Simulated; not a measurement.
# H_i (bond centre, by F) in KAsF6 (R-3), charge −1, part 2 of 2

How does the lattice of KAsF6 (R-3) respond to H_i (bond centre, by F) at charge −1, and which states lie at the filling edge? The model is a cell of 64 host atoms with 1 H put in.

Plane-wave PAW DFT, PBEsol; relaxation and single points of a defect supercell at fixed charge in a uniform background.

So far. Step 2 (Relaxation, PBEsol): Among the bonds that opened: F14–As58 1.75 to 2.92 Å.

## (3) Single point

Level of this step: plane-wave PAW DFT, PBEsol; single point of a charged defect supercell on the structure relaxed with PBEsol.

This run also reports how far each state near the gap is spread.

Input file qm1.point/input.yaml:

```yaml
crystal:
  checkpoint: "../qm1.relax_smeared.run"
  host: checkpoint
total_charge: -1
basis:
  ecutwfc: 420
  xc_grid: 2
hamiltonian:
  xc: pbesol
kpoints:
  mp_grid: { grid: [1, 1, 1] }
scf:
  occupations: { method: fermi_dirac, width: 0.01 }
  max_iter: 80
output:
  forces: true
  eigenvalues: true
  charged_corrections:
    epsilon: [1.98, 1.98, 2.03]
    static_epsilon: [8.0, 8.0, 5.61]
    defect_position: [0.442025, 0.430776, 0.519555]
  eigenstates: { localisation: true }
  populations: true
  band_densities: [{ bands: [v1, v1] }, { bands: [c1, c1] }]
  write_density: true
  write_potential: true
  volumetric_format: npy
  elf: true
checkpoint:
  read: "../qm1.relax_smeared.run"
  write: "../qm1.point.run"
  compress: false
  write_wavefunctions: false
  write_every: 100000
```

Launch:

```bash
dft run input.yaml --threads 4 --pin off --max-ram 7536MiB --backend cpu --events-out ev --progress --plain --runs-dir out
```

Numbers of over 12 decimals in the logs are rounded to 6 here.

The log of the run:

```text
[...]
crystal.checkpoint: the structure is that of <dir>, a `relax` run, at its step 16: its result, under pbesol at a charge of -1 e; 65 atoms read, 0 with a starting moment; crystal.structure_sha256 for this input is
[...]
Crystal: 65 atoms, lattice volume = 929.417 Å³
Basis set: ecut = 420 eV, 18215 PW (Γ), exchange–correlation on 144×144×144 points (8 copies of the dense FFT grid, shifted against one another)
Bands: 330, of which v1, the nominal top of the filled ones, is band 265 counted from 1 (264 counted from 0)
Symmetry: 1 space group operations
[...]
k-points: 1
[...]
Stability of the state it starts from, as read at its close in the unpolarized treatment: not read negative (Ritz values of 1 − χ₀K, real part plus size of imaginary part, from 1.0 to 1.2, by its mixing steps under no symmetry)
[...]
SCF iter   1: F=—  HF=-89087.500160 eV  |F-HF|=—  |Δ(HF+E_count)|=         —  Δρ=1.13e-6  dr2=1.11e-8  ethr=6.61e-12  ⟨swp⟩=4.0  Hψ=809  notcnv=0
[...]
SCF iter   2: F=-89087.500160 eV  HF=-89087.500160 eV  |F-HF|=3.04e-9  |Δ(HF+E_count)|=   4.06e-9  Δρ=5.52e-7  dr2=4.35e-9  ethr=2.09e-12  ⟨swp⟩=7.0  Hψ=1561  notcnv=0
SCF 1 converged in 2 iterations: F = -89087.500160 eV  dr2 = 4.35e-9
[...]
SCF converged after 2 iterations
Free energy (F): -89087.500160 eV
[...]
Internal energy: -89087.500160 eV  (E = F + TS)
E sigma→0 (E₀):  -89087.500160 eV
Fermi energy:    4.607383 eV
[...]
--- Forces (eV/Å), atoms counted from 1 ---
  atom   1  K     -0.00016626     0.00019214    -0.00002073
  atom   2  As    -0.00265718    -0.00092091    -0.00348723
  [... 8 atoms left out ...]
  atom  11  F     -0.00047662     0.00039948    -0.00046967
  [... 2 atoms left out ...]
  atom  14  F      0.00031023     0.00219851     0.00221806
  [... 8 atoms left out ...]
  atom  23  F      0.00050970     0.00085988     0.00103481
  [... 8 atoms left out ...]
  atom  32  F      0.00037171     0.00096742    -0.00052942
  [... 4 atoms left out ...]
  atom  37  F      0.00045330     0.00101501     0.00084397
  [... 5 atoms left out ...]
  atom  43  F      0.00106544     0.00040452     0.00043667
  [... 8 atoms left out ...]
  atom  52  F     -0.00004655     0.00236049     0.00261524
  [... 5 atoms left out ...]
  atom  58  As    -0.00232672    -0.00438973    -0.00462809
  [... 6 atoms left out ...]
  atom  65  H     -0.00034593    -0.00223797    -0.00227122
  max |Σ_I F_I| component: 4.70e-5 eV/Å
[...]
F Makov-Payne    = n/a  (the rows are of the electrons' constant alone; dft place-levels tells what screens the charge)
[...]
--- Band table (eV) ---
[...]
--- Löwdin populations: 65 sites ---
  site symbol       q [e]
     0      K      8.1739
     1     As     12.7731
  [... 8 atoms left out ...]
    10      F      7.4564
  [... 2 atoms left out ...]
    13      F      7.4741
  [... 8 atoms left out ...]
    22      F      7.5663
  [... 8 atoms left out ...]
    31      F      7.5630
  [... 4 atoms left out ...]
    36      F      7.5680
  [... 5 atoms left out ...]
    42      F      7.5621
  [... 8 atoms left out ...]
    51      F      7.4669
  [... 5 atoms left out ...]
    57     As     13.5196
  [... 6 atoms left out ...]
    64      H      0.6416
  spilling = 0.005009 (of n_electrons = 530.000000)
--- Band densities, each state counted as filled ---
  window                                       electrons  max residual (eV)  cut levels
  bands: [v1, v1]                               2.000000             2.4e-9           0
  bands: [c1, c1]                               2.000000             1.9e-5           0
```

Wall time 5.9 s (4 threads of Arm Neoverse V2, shared host); peak memory 1.2 GiB.

States next to the filling edge at the first k-point, on the run's own zero (eigenstates.tsv). The participation number counts the atoms that a state is spread over, of 65; bands count from 0.

```tsv
spin	band	energy (eV)	occupation	participation	largest share on	share
both	259	0.983	2.00	4.6	F43	0.28
both	260	1.177	2.00	4.3	F43	0.31
both	261	1.237	2.00	4.3	F23	0.36
both	262	1.252	2.00	4.8	F52	0.26
both	263	1.531	2.00	4.3	F23	0.30
both	264	3.346	2.00	6.8	As58	0.22
both	265	5.869	0.00	45.9	As18	0.05
both	266	6.506	0.00	16.6	As18	0.16
both	267	6.522	0.00	11.7	As50	0.21
both	268	6.569	0.00	26.7	As26	0.10
both	269	6.629	0.00	12.8	As2	0.20
```

Under PBEsol at the zone centre alone, the highest filled state is spread over 7 of 65 atoms, and the lowest empty one, 2.52 eV above it, is spread over 46 of 65 atoms.

Valence electrons by atom (Löwdin), nearest atoms first, with the excess over far atoms of the same element, which can also hold differences between inequivalent host sites (the log counts sites from 0):

```tsv
atom	distance from the centre (Å)	electrons	excess
As58	0.98	13.520	0.745
H65	1.00	0.642	-
F14	1.94	7.474	0.016
F23	2.10	7.566	0.108
F37	2.13	7.568	0.110
F32	2.32	7.563	0.105
F43	2.35	7.562	0.104
F52	2.75	7.467	0.008
```

Smooth density of the highest filled band in the ab plane at fractional z = 0.520, through the centre, with atoms of As and F and H within 0.45 Å of it.

Values in Å⁻³, 13 rows by 16 columns, each cell a mean:
```
 0.00  0.00  0.00  0.00  0.00  0.00  0.00  0.00  0.00  0.00  0.00  0.00  0.00  0.00  0.00  0.00
 0.00  0.00  0.00  0.00  0.00  0.00  0.00  0.00  0.00  0.00  0.00  0.00  0.00  0.00  0.00  0.00
 0.00  0.00  0.00  0.00  0.00  0.00  0.00  0.00  0.00  0.00  0.00  0.00  0.00  0.00  0.00  0.00
 0.00  0.00  0.00  0.00  0.00  0.00  0.00  0.00  0.00  0.00  0.00  0.00  0.00  0.00  0.00  0.00
 0.00  0.00  0.00  0.00  0.00  0.00  0.00  0.00  0.00  0.00  0.00  0.00  0.00  0.00  0.00  0.00
 0.00  0.00  0.00  0.00  0.00  0.00  0.01  0.05  0.02  0.01  0.00  0.00  0.00  0.00  0.00  0.00
 0.00  0.00  0.00  0.00  0.00  0.01  0.11  0.21 -0.03  0.03  0.00  0.00  0.00  0.00  0.00  0.00
 0.00  0.00  0.00  0.00  0.00  0.02  0.13  0.27  0.15  0.01  0.00  0.00  0.00  0.00  0.00  0.00
 0.00  0.00  0.00  0.00  0.01  0.05  0.02  0.04  0.02  0.00  0.00  0.00  0.00  0.00  0.00  0.00
 0.00  0.00  0.00  0.01  0.05  0.04  0.00  0.00  0.00  0.00  0.00  0.00  0.00  0.00  0.00  0.00
 0.00  0.00  0.00  0.00  0.01  0.00  0.00  0.00  0.00  0.00  0.00  0.00  0.00  0.00  0.00  0.00
 0.00  0.00  0.00  0.00  0.00  0.00  0.00  0.00  0.00  0.00  0.00  0.00  0.00  0.00  0.00  0.00
 0.00  0.00  0.00  0.00  0.00  0.00  0.00  0.00  0.00  0.00  0.00  0.00  0.00  0.00  0.00  0.00
```
Columns run along a (9.9 Å), rows up along b (9.9 Å). Atoms in or near the plane, at fractional coordinates: As at (0.99, 0.99), F at (0.30, 0.28), As at (0.01, 0.51), F at (0.39, 0.87), As at (0.50, 0.00), F at (0.90, 0.36), As at (0.51, 0.51), F at (0.89, 0.86), H at (0.38, 0.36).

Smooth density of the lowest empty band in the ab plane at fractional z = 0.520, through the centre, with atoms of As and F and H within 0.45 Å of it.

Values in units of 1e-2 Å⁻³, 13 rows by 16 columns, each cell a mean:
```
 1.7  0.3  0.0  0.0  0.0  0.0  0.4  1.3  1.5  0.6  0.0  0.0  0.0  0.1  0.6  1.6
 0.3  0.0  0.0  0.1  0.1  0.3  3.6  0.3  0.3  0.0  0.0  0.0  0.0  0.1  2.4  0.4
 0.0  0.0  0.1  0.1  0.2  0.4  0.2  0.0  0.0  0.0  0.0  0.0  0.1  0.2  0.2  0.0
 0.0  0.0  0.1  0.2  0.1  0.1  0.0  0.0  0.0  0.0  0.0  0.0  0.1  0.1  0.1  0.0
 0.2  0.4  0.3  0.0  0.0  0.0  0.0  0.0  0.0  0.0  0.0  0.0  0.0  0.0  0.0  0.1
 1.4  1.1  0.1  0.0  0.0  0.0  0.0  0.0  0.0  0.0  0.0  0.0  0.0  0.0  0.2  1.4
-0.5  1.5  0.1  0.0  0.0  0.0  0.2  0.3  0.0  0.0  0.0  0.0  0.0  0.0  0.5  1.8
 1.0  0.3  0.0  0.0  0.0  0.0  0.2  0.4  0.2  0.0  0.0  0.0  0.0  0.0  2.0  1.0
 0.0  0.0  0.0  0.0  0.0  0.0  0.0  0.0  0.0  0.0  0.0  0.1  0.1  0.3  1.6  0.6
 0.0  0.0  0.0  0.0  0.1  0.0  0.0  0.0  0.0  0.0  0.1  0.1  0.2  0.2  0.2  0.0
 0.0  0.0  0.0  0.0  0.0  0.0  0.0  0.0  0.0  0.0  0.1  0.1  0.1  0.1  0.1  0.0
 0.6  0.1  0.0  0.0  0.0  0.0  0.1  0.5  0.9  0.3  0.1  0.0  0.0  0.0  0.0  0.4
 1.7  0.9  0.0  0.0  0.0  0.0  0.5  1.7  0.2  1.5  0.1  0.0  0.0  0.1  0.8  1.7
```
Columns run along a (9.9 Å), rows up along b (9.9 Å). Atoms in or near the plane, at fractional coordinates: As at (0.99, 0.99), F at (0.30, 0.28), As at (0.01, 0.51), F at (0.39, 0.87), As at (0.50, 0.00), F at (0.90, 0.36), As at (0.51, 0.51), F at (0.89, 0.86), H at (0.38, 0.36).

ELF in the ab plane at fractional z = 0.520, through the centre, with atoms of As and F and H within 0.45 Å of it. It is the smooth field of the valence electrons, not physical close to the nuclei.

Ten even steps from '0' (0.00) to '9' (0.86), each cell a mean:
```
2457862001234323456510001332
3346751026887533467510035664
1123420169878511245300488885
1000000279888500011001699885
0000000048997300000001589984
0024420013442000012100156641
0278873000000000367520001000
0489985100000001589840000000
1478984000000112588730000001
3456531000001333454200000012
2332100000014433321000000123
1133210000157532432320000132
2343431000389855434530001343
3222320000379986223420047775
2001100123557873101100389787
2000003777853320000000598788
1000027988841000000000378996
0000027989840000122100035541
0022004899610001577520000000
0255301353100002799840000000
0255300000000013799840000121
2232100000001233566410000133
3321100000012323321000000134
1344542000013212332100000232
```
Columns run along a (9.9 Å), rows up along b (9.9 Å). Atoms in or near the plane, at fractional coordinates: As at (0.99, 0.99), F at (0.30, 0.28), As at (0.01, 0.51), F at (0.39, 0.87), As at (0.50, 0.00), F at (0.90, 0.36), As at (0.51, 0.51), F at (0.89, 0.86), H at (0.38, 0.36).

## (4) Results

```json
{
 "charge": "−1",
 "total moment": "none, the run has no spin polarisation",
 "energy gained in the first finished relaxation of this state as set up": "21.92 eV, from the start as set up",
 "largest displacement from the places given at the start": "1.09 Å",
 "neighbours of H65": "F 0.99, As 1.97, F 2.76, F 2.79, F 2.82, F 2.91, K 2.93, F 2.94, F 2.96 Å",
 "highest filled state at the first k-point": "spread over 7 of 65 atoms",
 "lowest empty state at the first k-point": "2.52 eV above it, spread over 46 of 65 atoms"
}
```

At charge −1 the cell relaxes by 21.92 eV from its start (a figure that depends in part on that start) in its first finished relaxation; after the last one (PBEsol) atoms stand up to 1.09 Å from the places given at the start; at the first k-point the highest filled state is spread over 7 of 65 atoms and the lowest empty one lies 2.52 eV above it. The energy fell by 21.920 eV from the randomly displaced start; against the sites as typed, F14 ends farthest off, by 1.09 Å, once the mean shift is taken out. H65 ends 1.00 Å from where it was put, so the defect's name tells the start alone. Atoms in the farther half of the cell moved by 0.12 Å (median): the host may distort by itself, the coarse k-points may move its atoms, or the cell is too small for the defect's strain, so these moves and energies may not be those of an isolated defect. Keep in mind: sampling at the zone centre alone can move energies of charged and open-shell states by tenths of an eV or more in cells of this size; PBEsol makes the gap too small and tends to spread out bound carriers.

[Logs are printed without paths, hosts, clocks, repeated set-up lines and the standing remarks that a program may print on its own settings, such as how far it seeks lower states.]

[Hosts, paths, dates, database ids (printed as entryN), source tags and the programs' standing remarks are cut or masked in the printed files.]

[A defect's name tells the site on which it was built; relaxed atoms can leave that site.]

[For some hosts the program warned that the k-mesh of the response run may be too coarse for force constants and the static dielectric constant; such warnings are not shown here.]
